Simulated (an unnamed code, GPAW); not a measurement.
**Accuracy in the optics of IrSI (model structure)**

Settings are changed, step by step, from a base run on IrSI (model structure). The structure is a model built here, which may or may not match a known phase. The cell is first relaxed with the unnamed code.

Main program and level: GPAW 26.7.0; DFT, RPBE, plane-wave PAW (GPAW data sets), scalar-relativistic, RPA, optical limit.

## (1) Set-up

The cell holds 3 atoms: 1 Ir, 1 I and 1 S. Its edges and angles: a = 3.680 Å, b = 3.680 Å, c = 29.319 Å, α = 90.0°, β = 90.0°, γ = 120.0°. All Co replaced by Ir in a single layer of CoSI. Vacuum lies along c. The height across the vacuum is the one that the program set for its solve, not the one typed.

## (2) Relaxation

The structure was built or cut out here, so it is relaxed before any spectrum is computed.

This step: DFT, RPBE, plane-wave PAW, default files, scalar-relativistic, relaxation (unnamed code).

File input.yaml:

```yaml
crystal:
  lattice:
    - [3.67985671, 0.0, 0.0]
    - [-1.841804, 3.18576576, 0.0]
    - [0.0, 0.0, 18.66226539]
  atoms:
    - { symbol: Ir, position: [0.0, 0.0, 0.51584823] }
    - { symbol: I, position: [0.33589816, 0.66410184, 0.42607001] }
    - { symbol: S, position: [0.66656581, 0.33343419, 0.57392999] }
  periodic: [true, true, false]
kpoints:
  mp_grid: { grid: [7, 7, 1] }
scf:
  occupations: { method: fermi_dirac, width: 0.05 }
hamiltonian:
  xc: rpbe
output:
  forces: true
  stress: true
relax:
  f_tol: 0.02
  max_steps: 50
  cell: {}
```

Command:

```
$ dft run input.yaml --threads 1 --pin off --max-ram 4096MiB --backend cpu --events-out ev --progress --plain --runs-dir out
```

Numbers of over 12 decimals in the logs are rounded to 6 here.

The program printed:

```text
[...]
F+E_penalty+E_count = -20376.48096463 eV   max|allowed force component| = 8.266e-4 eV/Å   (the final SCF, on the basis selected at the relaxed cell)
  cell:  # Å, volume = 343.2795 Å³
    - [3.676947, 0.001054, 0]
    - [-1.839435, 3.183774, 0]
    - [0, 0, 29.318804]
  atoms:
    - { symbol: Ir, position: [0.00082451, -0.00082451, 0.329076] }
    - { symbol: I, position: [0.334141, 0.665859, 0.268180] }
    - { symbol: S, position: [0.667499, 0.332501, 0.367625] }
[key lines of the parts left out:]
SCF converged after 7 iterations
Free energy (F): -20376.480965 eV
Fermi energy:    -4.481764 eV
P = ½ c Tr σ = 0.0013 N/m
```

Run time: 70 s. Hardware: 1 thread of Arm Neoverse V2, shared host; peak memory 0.51 GiB.

With the open boundary the program solves in a cell lengthened to 29.3 Å along the normal; volumes below are of that cell.

The steps of the relaxation:

```tsv
step	energy less that of the first step (eV)	largest force component (eV/Å)	volume (Å³)
1	0.0000	0.8827	343.71
2	-0.0069	0.9329	343.35
3	-0.0521	0.0390	345.27
4	-0.0526	0.0263	344.21
5	-0.0527	0.0211	343.95
6	-0.0528	0.0007	343.28
7*	-0.0527	0.0008	343.28
```

Relaxation steps marked * repeat the geometry before them on a plane-wave basis chosen anew for their cell, so energy and pressure can jump there.

The run keeps the 2 symmetry operations that it works with, so distortions that break them were not tested.

```tsv
cell as run	before	after	change
a (Å)	3.680	3.677	-0.1 %
b (Å)	3.680	3.677	-0.1 %
γ (°)	120.03	120.00	-0.0 %
```

The atoms that moved most (Å, along periodic axes as changes of fractional coordinates times the final cell, across vacuum about the mean position):

```tsv
atom	dx	dy	dz	length
I2	-0.010	0.006	-0.089	0.089
S3	0.005	-0.003	0.068	0.068
Ir1	0.005	-0.003	0.021	0.022
```

The relaxed structure:

```xyz
3
Lattice="3.6769 0.0011 0.0000 -1.8394 3.1838 0.0000 0.0000 0.0000 29.3188" Properties=species:S:1:pos:R:3
Ir    0.0045   -0.0026    9.6481
I     0.0038    2.1203    7.8627
S     1.8427    1.0593   10.7783
```

The relaxation ends with a largest force component of 8.3e-4 eV/Å.

## (3) Ground state

The self-consistent density comes first; it also tells whether there is a gap, which decides the occupations and the need for a Drude term.

This step: DFT, RPBE, plane-wave PAW (GPAW data sets), scalar-relativistic, ground state (GPAW 26.7.0).

The cell differs from the one that the last finished run ended in (c 29.319 → 18.662 Å).

File gs.py:

```python
from ase import Atoms
from ase.dft.bandgap import bandgap
from gpaw import GPAW, PW, FermiDirac

atoms = Atoms(['Ir', 'I', 'S'],
              cell=[[3.67694714, 0.00105400, 0.00000000],
                    [-1.83943525, 3.18377438, 0.00000000],
                    [0.00000000, 0.00000000, 18.66226539]],
              scaled_positions=[[0.00082451, 0.99917549, 0.51755302],
                                [0.33414068, 0.66585932, 0.42188470],
                                [0.66749878, 0.33250122, 0.57811530]],
              pbc=[True, True, False])
atoms.calc = GPAW(mode=PW(500), xc='RPBE', kpts={'size': (7, 7, 1), 'gamma': True},
                  occupations=FermiDirac(0.05), maxiter=150, txt='gs.txt')
print('energy (eV)', atoms.get_potential_energy())
print('Fermi level (eV)', atoms.calc.get_fermi_level())
print('valence electrons', atoms.calc.get_number_of_electrons())
print('gap (eV)', bandgap(atoms.calc, output=None)[0])
print('direct gap (eV)', bandgap(atoms.calc, direct=True, output=None)[0])
atoms.calc.write('gs.gpw')
```

Command:

```
$ OMP_NUM_THREADS=1 python gs.py
```

The program printed:

```text
__  _  _
 | _ |_)|_||  |
 |__||  | ||/\| - 26.7.0

Versions:
  Python: 3.12.14
  ASE:    3.29.0
  Numpy:  2.5.5
  Scipy:  1.18.1
  Libxc:  7.0.0

Input parameters:
  mode=PW(ecut=500.0),
  kpts=MonkhorstPack(size=(7, 7, 1), gamma=True),
  maxiter=150,
  occupations=Occupations(name='fermi-dirac', width=0.05, fixmagmom=False),
  xc=XC(name='RPBE')

Diagonalizing LCAO Hamiltonian
Converting LCAO to pw mode

[...]
|         18 |         3.763 |     0.000 |
|         19 |         4.180 |     0.000 |

Gap: 0.769 eV
Transition (v -> c):
  (s=0, k=6, n=13, [0.14, -0.14, 0.00]) -> (s=0, k=16, n=14, [0.29, 0.29, 0.00])
Direct/indirect transitions are different
Direct gap: 1.326 eV
Transition at: (s=0, k=16, n=13, [0.29, 0.29, 0.00])
vacuum-level: 3.842  # V

--- standard output ---
energy (eV) -13.926025
Fermi level (eV) -0.631763
valence electrons 28.0
gap (eV) 0.768638
direct gap (eV) 1.326005
[key lines of the parts left out:]
Converged in 14 steps
Free energy:     -13.926080
dipole moment: (-21.330917, 12.307037, -0.140569)  # |e|*Ang
```

Read-outs, printed or worked out from the files:

```
energy                 : -13.93 eV
Fermi energy           : -0.6318 eV
gap on the k-mesh      : 0.7686 eV
direct gap on the mesh : 1.326 eV
electrons              : 28
```

There is a gap, 0.77 eV on this mesh (points off the mesh can give less), so no carriers' term is needed.

## (4) Bands for the response

The response needs many more empty bands than the density does.

This step: DFT, RPBE, plane-wave PAW (GPAW data sets), scalar-relativistic, bands at fixed density (GPAW 26.7.0).

File nscf.py:

```python
from ase.dft.bandgap import bandgap
from gpaw import GPAW, FermiDirac

calc = GPAW('gs.gpw').fixed_density(kpts={'size': (18, 18, 1), 'gamma': True}, nbands=39, convergence={'bands': 33},
                                    occupations=FermiDirac(0.001), txt='nscf.txt')
print('gap (eV)', bandgap(calc, output=None)[0])
print('direct gap (eV)', bandgap(calc, direct=True, output=None)[0])
calc.write('full.gpw', mode='all')
```

Command:

```
$ OMP_NUM_THREADS=1 python nscf.py
```

The program printed:

```text
Diagonalizing LCAO Hamiltonian
Converting LCAO to pw mode
convergence criteria:
- Maximum integral of absolute [eigenst]ate change: 4e-08 eV^2 / valence electron
maximum number of iterations: 150

SCF iterations
|iter     |      energy | eigst |  dens |
|iter:   1||             | +2.92 |       |
|iter:   2||             | +1.55 |       |
|iter:   3||             | +0.52 |       |
[...]
|iter:  14||             | -6.55 |       |
|iter:  15||             | -7.06 |       |
|iter:  16||             | -7.46c|       |
SCF steps: 16
  __  _  _
 | _ |_)|_||  |
 |__||  | ||/\| - 26.7.0

Versions:
  Python: 3.12.14
  ASE:    3.29.0
  Numpy:  2.5.5
  Scipy:  1.18.1
  Libxc:  7.0.0

Input parameters:
  mode=PW(ecut=500.0),
  convergence={'bands': 33},
  gpts=array([20, 20, 98]),
  kpts=MonkhorstPack(size=(18, 18, 1), gamma=True),
  maxiter=150,
  nbands=39,
  occupations=Occupations(name='fermi-dirac', width=0.001, fixmagmom=False),
  parallel={},
  xc=XC(name='RPBE')

--- standard output ---
gap (eV) 0.649091
direct gap (eV) 1.261008
```

This step gave:

- gap on the k-mesh: 0.6491 eV
- direct gap on the mesh: 1.261 eV

## (5) Dielectric function, RPA

Transitions between filled and empty bands, summed over the zone, give the optical response, so mesh, band count and broadening shape it.

The induced potential is part of this response.

This step: DFT, RPBE, plane-wave PAW (GPAW data sets), scalar-relativistic, RPA, optical limit (GPAW 26.7.0).

File df.py:

```python
from gpaw.response.df import DielectricFunction

df = DielectricFunction('full.gpw', frequencies={'type': 'nonlinear', 'domega0': 0.03, 'omega2': 8},
                        ecut=50,
                        eta=0.1,
                        nbands=33,
                        truncation='2D',
                        txt='df.txt')
for direction in ['x', 'y', 'z']:
    df.get_polarizability(xc='RPA', direction=direction, filename=f'df_{direction}.csv')
```

Command:

```
$ OMP_NUM_THREADS=1 python df.py
```

The program printed:

```text
Using integrator: PointIntegrator
NonLinearFrequencyDescriptor(from 0.000 to 62.602 eV, 493 points)
Nonperiodic BCs:  [False False  True]
Using integrator: PointIntegrator
NonLinearFrequencyDescriptor(from 0.000 to 62.602 eV, 493 points)
Nonperiodic BCs:  [False False  True]

Calculating chi0 body with:
    Ground state adapter containing:
    Number of spins: 1
    Number of kpoints: 324
    Number of irreducible kpoints: 164
    Number of completely occupied states: 14
    Number of partially occupied states: 14

    Linear response parametrization:
    q_c: [0.0, 0.0, 0.0]
[...]
Calculating chi0 optical extensions with:
    Ground state adapter containing:
    Number of spins: 1
    Number of kpoints: 324
    Number of irreducible kpoints: 164
    Number of completely occupied states: 14
    Number of partially occupied states: 14

    Linear response parametrization:
    Number of frequency points: 493
    Planewave cutoff: 50.0
    Number of bands: 33
    Number of planewaves: 177
    Broadening (eta): 0.1
Integrating chi0 head and wings.

Symmetries of q_c:
    Direct symmetries (Uq -> q): 1
    Indirect symmetries (TUq -> q): 1
In total 2 allowed symmetries.

164 groups of equivalent kpoints. 49.382716% reduction.

Integral kind: spectral function wings
```

This step gave:

```
static polarisability along x : 6.843 Å
```

The absorbance of the free sheet, E ∥ x or y has structure finer than the step of the table below, so its rows give means over 0.25 eV, whole bins alone (the curve runs from 0 to 9.82 eV). Peaks (eV: height): 1.556: 9.30, 2.281: 10.5, 2.780: 11.3, 4.561: 11.8, 5.416: 11.0, 6.441: 12.4, 7.210: 11.6.

Sum at mesh points, not converged in k; values under the direct gap are tails of Lorentzian lines. Table of absorbance of the free sheet, E ∥ x or y by photon energy; means over each step:

photon energy (eV), absorbance of the free sheet, E ∥ x or y (%) and a bar:
```
     0.25        0.0 
     0.50        0.1 
     0.75        0.2 
     1.00        0.5 #
     1.25        2.2 #####
     1.50        7.7 ###################
     1.75        7.8 ###################
     2.00        9.1 ######################
     2.25       10.3 ##########################
     2.50        8.6 #####################
     2.75       10.4 ##########################
     3.00        7.6 ###################
     3.25        7.0 #################
     3.50        4.2 ##########
     3.75        2.9 #######
     4.00        7.8 ###################
     4.25       10.8 ###########################
     4.50       11.1 ###########################
     4.75        9.8 ########################
     5.00        9.1 #######################
     5.25        9.7 ########################
     5.50       10.6 ##########################
     5.75        9.5 ########################
     6.00        8.8 ######################
     6.25       10.7 ###########################
     6.50       12.1 ##############################
     6.75       10.0 #########################
     7.00        9.8 ########################
     7.25       11.0 ###########################
     7.50        8.4 #####################
     7.75        8.0 ####################
     8.00        7.7 ###################
     8.25        7.9 ####################
     8.50        8.2 ####################
     8.75        8.8 ######################
     9.00        8.9 ######################
     9.25        8.9 ######################
     9.50        9.4 #######################
```

## (6) Scissors of 1 eV

A scissors shift moves all empty bands up rigidly, as a cheap stand-in for the quasiparticle correction.

Edit df.py of step 5 so:

```diff
@@ -7,4 +7,5 @@
                         truncation='2D',
+                        eshift=1,
                         txt='df.txt')
-for direction in ['x', 'y', 'z']:
+for direction in ['x']:
     df.get_polarizability(xc='RPA', direction=direction, filename=f'df_{direction}.csv')
```

Command:

```
$ OMP_NUM_THREADS=1 python df.py
```

The program printed:

```text
Using integrator: PointIntegrator
NonLinearFrequencyDescriptor(from 0.000 to 62.602 eV, 493 points)
Nonperiodic BCs:  [False False  True]
Using integrator: PointIntegrator
NonLinearFrequencyDescriptor(from 0.000 to 62.602 eV, 493 points)
Nonperiodic BCs:  [False False  True]

Calculating chi0 body with:
    Ground state adapter containing:
    Number of spins: 1
    Number of kpoints: 324
    Number of irreducible kpoints: 164
    Number of completely occupied states: 14
    Number of partially occupied states: 14

    Linear response parametrization:
    q_c: [0.0, 0.0, 0.0]
[...]
Calculating chi0 optical extensions with:
    Ground state adapter containing:
    Number of spins: 1
    Number of kpoints: 324
    Number of irreducible kpoints: 164
    Number of completely occupied states: 14
    Number of partially occupied states: 14

    Linear response parametrization:
    Number of frequency points: 493
    Planewave cutoff: 50.0
    Number of bands: 33
    Number of planewaves: 177
    Broadening (eta): 0.1
Integrating chi0 head and wings.

Symmetries of q_c:
    Direct symmetries (Uq -> q): 1
    Indirect symmetries (TUq -> q): 1
In total 2 allowed symmetries.

164 groups of equivalent kpoints. 49.382716% reduction.

Integral kind: spectral function wings
```

Numbers from this step:

- static polarisability along x: 5.001 Å
- strongest absorbance peak: 3.774 eV
- peak absorbance: 14.69 %

The absorbance of the free sheet has structure finer than the step of the table below, so its rows give means over 0.25 eV, whole bins alone (the curve runs from 0 to 9.82 eV). Peaks (eV: height): base run 1.556: 9.30, 2.281: 10.5, 2.780: 11.3, 4.561: 11.8, 5.416: 11.0, 6.441: 12.4, 7.210: 11.6; scissors of 1 eV 2.547: 14.5, 3.261: 14.5, 3.764: 14.7, 5.565: 14.0, 6.387: 12.9, 7.438: 14.1, 8.208: 13.0.

The runs together. Table of absorbance of the free sheet by photon energy; means over each step:

```tsv
photon energy (eV)	base run (%)	scissors of 1 eV (%)
0.25	0.0129	0.00349
0.50	0.0554	0.0137
0.75	0.161	0.0329
1.00	0.479	0.0655
1.25	2.19	0.121
1.50	7.66	0.220
1.75	7.77	0.425
2.00	9.08	0.995
2.25	10.3	3.88
2.50	8.62	12.1
2.75	10.4	11.8
3.00	7.63	13.1
3.25	7.02	14.3
3.50	4.22	11.8
3.75	2.95	13.7
4.00	7.77	10.0
4.25	10.8	9.06
4.50	11.1	5.42
4.75	9.81	3.76
5.00	9.10	9.56
5.25	9.68	13.1
5.50	10.6	13.3
5.75	9.50	11.7
6.00	8.85	10.8
6.25	10.7	11.4
6.50	12.1	12.4
6.75	10.0	11.0
7.00	9.78	10.2
7.25	11.0	12.3
7.50	8.43	13.8
7.75	7.96	11.4
8.00	7.67	11.1
8.25	7.91	12.3
8.50	8.18	9.52
8.75	8.76	8.94
9.00	8.91	8.60
9.25	8.86	8.84
9.50	9.38	9.10
```

The static polarisability goes from 6.84 to 5.00 Å.

(Continued in part 2 of 2.)

[Machine, clock and banner lines and Python warnings are left out of the logs.]

[Logs are printed without paths, hosts, clocks, repeated set-up lines and the standing remarks that a program may print on its own settings, such as how far it seeks lower states.]

[Hosts, paths, dates, database ids (printed as entryN), source tags and the programs' standing remarks are cut or masked in the printed files.]
